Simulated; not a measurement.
**Fe3Co: which magnetic order is lowest**

A self-consistent run ends on one state, which hangs on the start. Several orders of Fe3Co are therefore started and their energies compared.

Program: an electronic-structure code. Level of theory: PBEsol; plane-wave spin-polarised DFT, collinear, default PAW files, self-consistent single point. Results are calculated unless marked as measured.

Most raw output is cut from this account.

In doubt: couplings from runs with rigid moments are approximate, which bears on exchange couplings and what follows from them.

### Step 1. Starting point

Symmetry: P4/mmm, No. 123, tetragonal system. The conventional cell has a = 4.024 Å, b = 4.024 Å, c = 2.828 Å, α = 90.00°, β = 90.00°, γ = 90.00°. Fe has 8 Fe at 2.46 Å nearest. Nearest to Fe lie 4 Fe at 2.46 Å and 4 Co at 2.46 Å. Nearest to Co lie 8 Fe at 2.46 Å. Farther neighbours are not listed.

Coordinates:

```cif
data_structure
_symmetry_space_group_name_H-M 'P4/mmm'
_symmetry_Int_Tables_number 123
_cell_length_a 4.0236
_cell_length_b 4.0236
_cell_length_c 2.8277
_cell_angle_alpha 90.000
_cell_angle_beta 90.000
_cell_angle_gamma 90.000
_cell_volume 45.78
loop_
_atom_site_label
_atom_site_type_symbol
_atom_site_symmetry_multiplicity
_atom_site_Wyckoff_symbol
_atom_site_fract_x
_atom_site_fract_y
_atom_site_fract_z
_atom_site_occupancy
Fe1 Fe 1 c 0.50000 0.50000 0.00000 1
Fe2 Fe 2 e 0.50000 0.00000 0.50000 1
Co1 Co 1 a 0.00000 0.00000 0.00000 1
```

### Step 2. Start 1: ferro ++++

The density is converged from the given moments; the state reached depends on that start.

All moments start parallel, the simplest order.

Contents of input.yaml:

```yaml
crystal:
  lattice:
    - [4.023579445, 0.0, 0.0]
    - [0.0, 4.023579445, 0.0]
    - [0.0, 0.0, 2.82770517]
  atoms:
    - { symbol: Fe, position: [0.5, 0.5, 0.0], spin: 2.8 }
    - { symbol: Fe, position: [0.5, 0.0, 0.5], spin: 2.8 }
    - { symbol: Fe, position: [0.0, 0.5, 0.5], spin: 2.8 }
    - { symbol: Co, position: [0.0, 0.0, 0.0], spin: 2.0 }
magnetization:
  spin_polarized: true
kpoints:
  mp_grid: { grid: [12, 12, 16] }
hamiltonian:
  xc: pbesol
scf:
  occupations: { method: fermi_dirac, width: 0.1 }
  lower_state_search: "off"
checkpoint:
  write: ground.run
  compress: false
  write_wavefunctions: false
  write_every: 100000
output:
  write_density: true
  write_potential: true
  elf: true
  volumetric_format: npy
```

Run with:

```console
dft run input.yaml --threads 2 --pin off --max-ram 5120MiB --backend cpu --events-out ev --progress --plain --runs-dir out
```

The job ended after 72 s (2 threads of Arm Neoverse V1, shared host; peak memory 0.87 GiB).

Site moment by atom:

```
atom  site moment (μB)
 Fe1              2.35
 Fe2              2.60
 Fe3              2.60
 Co4              1.80
```

The run ends ferromagnetic, with moments up to 2.60 μB.

Spin density in the ac plane at fractional y = 0.000, with atoms of Fe and Co within 0.2 Å of it.

Ten even steps from '0' (0.0 e/Å³) to '9' (6.3 e/Å³), each cell a mean:
```
52000000000003
10000000000000
00000012100000
00000157310000
00000168410000
00000023100000
00000000000000
31000000000002
94000000000015
```
Columns run along a (4.0 Å), rows up along c (2.8 Å). Atoms in or near the plane, at fractional coordinates: Fe at (0.50, 0.50), Co at (0.00, 0.00).

Valence density in the ac plane at fractional y = 0.000, with atoms of Fe and Co within 0.2 Å of it. It is the smooth field of the valence electrons, not physical close to the nuclei.

Values in e/Å³, 9 rows by 14 columns, each cell a mean:
```
27 13  2  1  0  0  0  0  0  0  0  1  5 18
 6  3  1  0  0  0  1  1  1  0  0  1  2  4
 1  1  0  0  1  2  5  6  3  1  0  0  0  1
 0  0  0  0  1  5 18 24 12  4  1  0  0  0
 0  0  0  0  1  6 22 29 14  4  1  0  0  0
 0  0  0  0  1  3 10 13  7  2  0  0  0  0
 2  2  1  0  0  1  1  2  1  1  0  0  1  2
17  9  2  1  0  0  0  0  0  0  0  1  4 11
45 21  3  1  0  0  0  0  0  0  0  1  7 28
```
Columns run along a (4.0 Å), rows up along c (2.8 Å). Atoms in or near the plane, at fractional coordinates: Fe at (0.50, 0.50), Co at (0.00, 0.00).

ELF in the ac plane at fractional y = 0.000, with atoms of Fe and Co within 0.2 Å of it. It is the smooth field of the valence electrons, not physical close to the nuclei.

Ten even steps from '0' (0.15) to '9' (0.97), each cell a mean:
```
97201100111037
32001000001012
00010134210100
11100378620111
12201478630121
00110256420100
11010011001001
75101100011026
98201211220059
```
Columns run along a (4.0 Å), rows up along c (2.8 Å). Atoms in or near the plane, at fractional coordinates: Fe at (0.50, 0.50), Co at (0.00, 0.00).

### Step 3. Run 2 (antiferro q=(0,0,1/2) +−+−+−+−)

Wavevectors q are in fractions of the reciprocal vectors of the first cell as typed.

Now an order with opposed moments, at the same cutoff and smearing.

This order needs a doubled cell of 8 atoms.

input.yaml, the sections that differ from step 2:

```yaml
crystal:
  lattice:
    - [4.023579445, 0.0, 0.0]
    - [0.0, 4.023579445, 0.0]
    - [0.0, 0.0, 5.65541034]
  atoms:
    - { symbol: Fe, position: [0.5, 0.5, 0.0], spin: 2.8 }
    - { symbol: Fe, position: [0.5, 0.5, 0.5], spin: -2.8 }
    - { symbol: Fe, position: [0.5, 0.0, 0.25], spin: 2.8 }
    - { symbol: Fe, position: [0.5, 0.0, 0.75], spin: -2.8 }
    - { symbol: Fe, position: [0.0, 0.5, 0.25], spin: 2.8 }
    - { symbol: Fe, position: [0.0, 0.5, 0.75], spin: -2.8 }
    - { symbol: Co, position: [0.0, 0.0, 0.0], spin: 2.0 }
    - { symbol: Co, position: [0.0, 0.0, 0.5], spin: -2.0 }
kpoints:
  mp_grid: { grid: [12, 12, 8] }
# magnetization, hamiltonian, scf, checkpoint: as in step 2
# output: removed
```

The job ended after 3.5 min (2 threads; peak memory 1.4 GiB; 6.8 min of CPU time).

Site moment by atom:

```
atom  site moment (μB)
 Fe1              1.88
 Fe2             -1.88
 Fe3              2.49
 Fe4             -2.49
 Fe5              2.49
 Fe6             -2.49
 Co7              0.99
 Co8             -0.99
```

The run ends antiferromagnetic, with moments up to 2.49 μB, 212 meV an atom above the first run in free energy.

### Step 4. Order 3, typed as antiferro q=(0,0,1/2) +−+−−+−+

This order needs a doubled cell of 8 atoms.

input.yaml, the sections that differ from step 3:

```yaml
crystal:
  lattice:
    - [4.023579445, 0.0, 0.0]
    - [0.0, 4.023579445, 0.0]
    - [0.0, 0.0, 5.65541034]
  atoms:
    - { symbol: Fe, position: [0.5, 0.5, 0.0], spin: 2.8 }
    - { symbol: Fe, position: [0.5, 0.5, 0.5], spin: -2.8 }
    - { symbol: Fe, position: [0.5, 0.0, 0.25], spin: 2.8 }
    - { symbol: Fe, position: [0.5, 0.0, 0.75], spin: -2.8 }
    - { symbol: Fe, position: [0.0, 0.5, 0.25], spin: -2.8 }
    - { symbol: Fe, position: [0.0, 0.5, 0.75], spin: 2.8 }
    - { symbol: Co, position: [0.0, 0.0, 0.0], spin: -2.0 }
    - { symbol: Co, position: [0.0, 0.0, 0.5], spin: 2.0 }
# magnetization, kpoints, hamiltonian, scf, checkpoint: as in step 3
```

The job ended after 6.2 min (2 threads; peak memory 1.3 GiB).

Residual by cycle:

cycle, log10 residual and a bar from the least value:
```
        1        0.8 ##############################
        6       -0.8 ##################
       11       -3.2 
       15       -1.7 ###########
       20       -1.8 ##########
       25       -2.0 #########
       30       -0.5 ####################
       35       -0.8 ##################
       40       -0.7 ###################
       44       -0.4 #####################
       49       -1.4 ##############
       54       -0.6 ####################
```

The run was cut off at its time limit.

After 54 cycles the residual stands at 0.27.

The program's message: “Error: SIGTERM received: cancelled by the caller after 54 completed SCF iterations”

### Step 5. Order 4, typed as antiferro q=(1/2,1/2,0) +−+−+−+−

This order needs a doubled cell of 8 atoms.

This run holds the same structure in another cell (a 4.024 → 8.047 Å, b 4.024 → 5.690 Å, c 5.655 → 2.828 Å, γ 90.0 → 45.0°).

input.yaml, the sections that differ from step 4:

```yaml
crystal:
  lattice:
    - [8.04715889, 0.0, 0.0]
    - [4.023579445, 4.023579445, 0.0]
    - [0.0, 0.0, 2.82770517]
  atoms:
    - { symbol: Fe, position: [0.0, 0.5, 0.0], spin: 2.8 }
    - { symbol: Fe, position: [0.5, 0.5, 0.0], spin: -2.8 }
    - { symbol: Fe, position: [0.25, 0.0, 0.5], spin: 2.8 }
    - { symbol: Fe, position: [0.75, 0.0, 0.5], spin: -2.8 }
    - { symbol: Fe, position: [0.75, 0.5, 0.5], spin: 2.8 }
    - { symbol: Fe, position: [0.25, 0.5, 0.5], spin: -2.8 }
    - { symbol: Co, position: [0.0, 0.0, 0.0], spin: 2.0 }
    - { symbol: Co, position: [0.5, 0.0, 0.0], spin: -2.0 }
kpoints:
  mp_grid: { grid: [6, 12, 16] }
# magnetization, hamiltonian, scf, checkpoint: as in step 4
```

Elapsed: 6.2 min, on 2 threads; peak memory 2 GiB.

Residual by cycle:

cycle, log10 residual and a bar from the least value:
```
        1        0.8 ##############################
        4       -0.4 ######################
        8       -2.5 ########
       11       -0.5 #####################
       14       -2.6 #######
       18       -1.8 #############
       21       -2.4 #########
       25       -3.0 #####
       28       -3.7 
       31       -3.2 ###
       35       -2.8 ######
       38       -2.9 #####
```

The run was cut off at its time limit.

After 38 cycles the residual stands at 0.0012.

The program's message: “Error: SIGTERM received: cancelled by the caller after 38 completed SCF iterations”

### Step 6. Order 5, typed as antiferro q=(0,1/2,0) +−+−+−+−

This order needs a doubled cell of 8 atoms.

This run holds the same structure in another cell (b 4.024 → 8.047 Å, c 5.655 → 2.828 Å).

input.yaml, the sections that differ from step 5:

```yaml
crystal:
  lattice:
    - [4.023579445, 0.0, 0.0]
    - [0.0, 8.04715889, 0.0]
    - [0.0, 0.0, 2.82770517]
  atoms:
    - { symbol: Fe, position: [0.5, 0.25, 0.0], spin: 2.8 }
    - { symbol: Fe, position: [0.5, 0.75, 0.0], spin: -2.8 }
    - { symbol: Fe, position: [0.5, 0.0, 0.5], spin: 2.8 }
    - { symbol: Fe, position: [0.5, 0.5, 0.5], spin: -2.8 }
    - { symbol: Fe, position: [0.0, 0.25, 0.5], spin: 2.8 }
    - { symbol: Fe, position: [0.0, 0.75, 0.5], spin: -2.8 }
    - { symbol: Co, position: [0.0, 0.0, 0.0], spin: 2.0 }
    - { symbol: Co, position: [0.0, 0.5, 0.0], spin: -2.0 }
kpoints:
  mp_grid: { grid: [12, 6, 16] }
# magnetization, hamiltonian, scf, checkpoint: as in step 5
```

It took 3.7 min on 2 threads; peak memory 2.2 GiB.

The run ends antiferromagnetic, with moments up to 2.48 μB, 134 meV an atom above the first run in free energy.

### Step 7. Ranking

Lowest of the starts tried; no proof of the ground state. Ranking, by row:

| typed order | final state | order kept | energy over the lowest (meV an atom) | energy (meV a magnetic atom) | largest moment (μB) | net moment (μB a cell) | atoms |
| --- | --- | --- | --- | --- | --- | --- | --- |
| ferro ++++ | ferromagnetic | yes | 0 | 0 | 2.598 | 9.178 | 4 |
| antiferro q=(0,1/2,0) +-+-+-+- | antiferromagnetic | yes | 134 | 134 | 2.476 | 0 | 8 |
| antiferro q=(0,0,1/2) +-+-+-+- | antiferromagnetic | yes | 211.7 | 211.7 | 2.492 | 0 | 8 |

### Step 8. Against a Heisenberg model

Couplings from a run on the lowest state (rigid moments), the nearest shells, then any above a tenth of the largest J:

```
 pair  distance (Å)  mean J (meV)  range within the shell (meV)
Fe–Fe          2.46          25.3                             0
Co–Fe          2.46          29.2                             0
Fe–Fe          2.83          6.58                           3.2
Co–Co          2.83          1.90                             0
Co–Fe          2.85          4.34                             0
Fe–Fe          2.85          4.37                             0
Co–Fe          4.01         0.474                             0
Fe–Fe          4.01         0.428                             0
```

With E = −Σ J e·e over ordered pairs, summed pair by pair out to 6.33 Å, the orders cost (meV a magnetic atom):

```csv
typed order,self-consistent,from the couplings
ferro ++++,0.0,0.0
"antiferro q=(0,1/2,0) +-+-+-+-",134.0,120.8
"antiferro q=(0,0,1/2) +-+-+-+-",211.7,217.0
```

### Step 9. What came out

| Property | Result |
| --- | --- |
| lowest state found | ferromagnetic (typed ferro ++++) |
| largest site moment in that state | 2.60 μB |
| net moment a cell in that state | 9.18 μB |
| next state | antiferromagnetic, 134 meV a magnetic atom higher |

**Reading.** Of the runs that finished, the ferromagnetic state from the start «ferro ++++» lies lowest, with moments up to 2.60 μB, 134 meV a magnetic atom below the next, an antiferromagnetic state. The couplings rank the orders as the self-consistent runs do; the largest miss is 13.2 meV, on an order at 134 meV. Not in the ranking, since the run did not finish: «antiferro q=(0,0,1/2) +−+−−+−+» and «antiferro q=(1/2,1/2,0) +−+−+−+−».

**Limits.** Only free energies at a smearing of 0.1 eV are compared; with states at the Fermi level the differences shift at zero width. Only 3 distinct collinear end states were compared; further patterns, canted and longer-period orders are not in the ranking. The cell is a computed entry of a database, at its computed volume; whether it is the phase that this substance takes at low temperature was not checked, so the results belong to this structure alone. The program's own search for lower states was off in the run that this rests on.

[Logs and program files are shortened in this print: banners, set-up blocks, solver, clock and traceback lines can be left out without a mark of their own.]

[Logs are printed without paths, hosts, clocks, repeated set-up lines and the standing remarks that a program may print on its own settings, such as how far it seeks lower states.]

[Hosts, paths, dates, database ids (printed as entryN), source tags and the programs' standing remarks are cut or masked in the printed files.]

[Where a cell is said to come from a database of computed structures, the database is the Materials Project.]
